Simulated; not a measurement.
# AlRu (Pm-3m): optical mode 2 T1u, singlet against strain, fitted and tested on a withheld row

System: AlRu (Pm-3m), 1 Al and 1 Ru in the cell. From the study “AlRu (Pm-3m): modes against uniaxial strain along [001]”.

Method: DFT LDA, scalar-relativistic, plane waves, PAW; PAW set soft_1. Settings shared by all rows: cutoff 420 eV. These are harmonic frequencies at zero temperature: anharmonic shifts, linewidths and thermal expansion are left out. The runs are without spin polarisation, although the cell has an odd electron count. The PAW files were made for PBE; the program adapts parts of them to the functional of the run, but their partial waves stay those of PBE, an approximation that was not tested in this session. Only the zone centre was solved, so an instability at another wavevector cannot show here.

Optical modes are counted from below at rest and tracked from member to member by their patterns, and modes that stay within 0.3 cm⁻¹ of each other stand once; labels, where given, are those at rest; the edges not held and the atoms are relaxed in each cell; all runs use 16×16×16 k points and Methfessel-Paxton smearing of 0.2 eV.

Results; the value marked ? is withheld:

```
strain (%)  optical mode 2 T1u, singlet (cm⁻¹)
        -4                                   ?
        -3                              324.52
        -2                              325.05
        -1                              325.34
         0                              325.35
         1                              325.02
         2                              324.51
         3                              323.73
         4                              322.72
```

Q: Choose a law, fit it, and give the withheld optical mode 2 T1u, singlet (strain = -4 %).

**Law.** A mode that keeps its pattern shifts smoothly with strain, linearly at first; a cubic holds the slope and its change. In symbols, ω = c0 + c1 x + c2 x² + c3 x³, x in %, with optical mode 2 T1u, singlet in cm⁻¹.

**Fit.** Least squares on 8 rows gives c0 = 325.323, c1 = -0.14872, c2 = -0.13363 and c3 = 0.0020202.

```
strain (%)  computed      fit  computed − fit
        -3    324.52  324.512           0.008
        -2    325.05  325.070          -0.020
        -1    325.34  325.336           0.004
         0    325.35  325.323           0.027
         1    325.02  325.043          -0.023
         2    324.51  324.507           0.003
         3    323.73  323.729           0.001
         4    322.72  322.719           0.001
```

At zero strain the mode shifts by -0.149 cm⁻¹, or -0.0457 %, for each percent of strain.

**Prediction.** At strain = -4 % the law predicts 323.651 cm⁻¹. The computed value is 323.83 cm⁻¹, 0.179 above the prediction (0.1 % of it). The row lies beyond the fitted rows, so this is an extrapolation. The miss is 12 times the rms residual of the fit, 0.015.

So the prediction fails: the law follows the fitted rows but not this one.

Measured cost of this study's runs, whether or not they are used above (LDA, AlRu, 2 atoms, cutoff 420 eV), all on 4 threads of Arm Neoverse V1, shared host:

| run | k-mesh | runs | wall time |
| --- | --- | --- | --- |
| cell relaxation | 6×6×6 | 1 | 1.1 s |
| cell relaxation | 14×14×14 | 1 | 2.3 s |
| cell relaxation | 16×16×16 | 9 | 2.8 to 12 s each |
| DFPT phonons | 16×16×16 | 9 | 8.8 to 26 s each |

[Logs are printed without paths, hosts, clocks, repeated set-up lines and the standing remarks that a program may print on its own settings, such as how far it seeks lower states.]

[Hosts, paths, dates, database ids (printed as entryN), source tags and the programs' standing remarks are cut or masked in the printed files.]
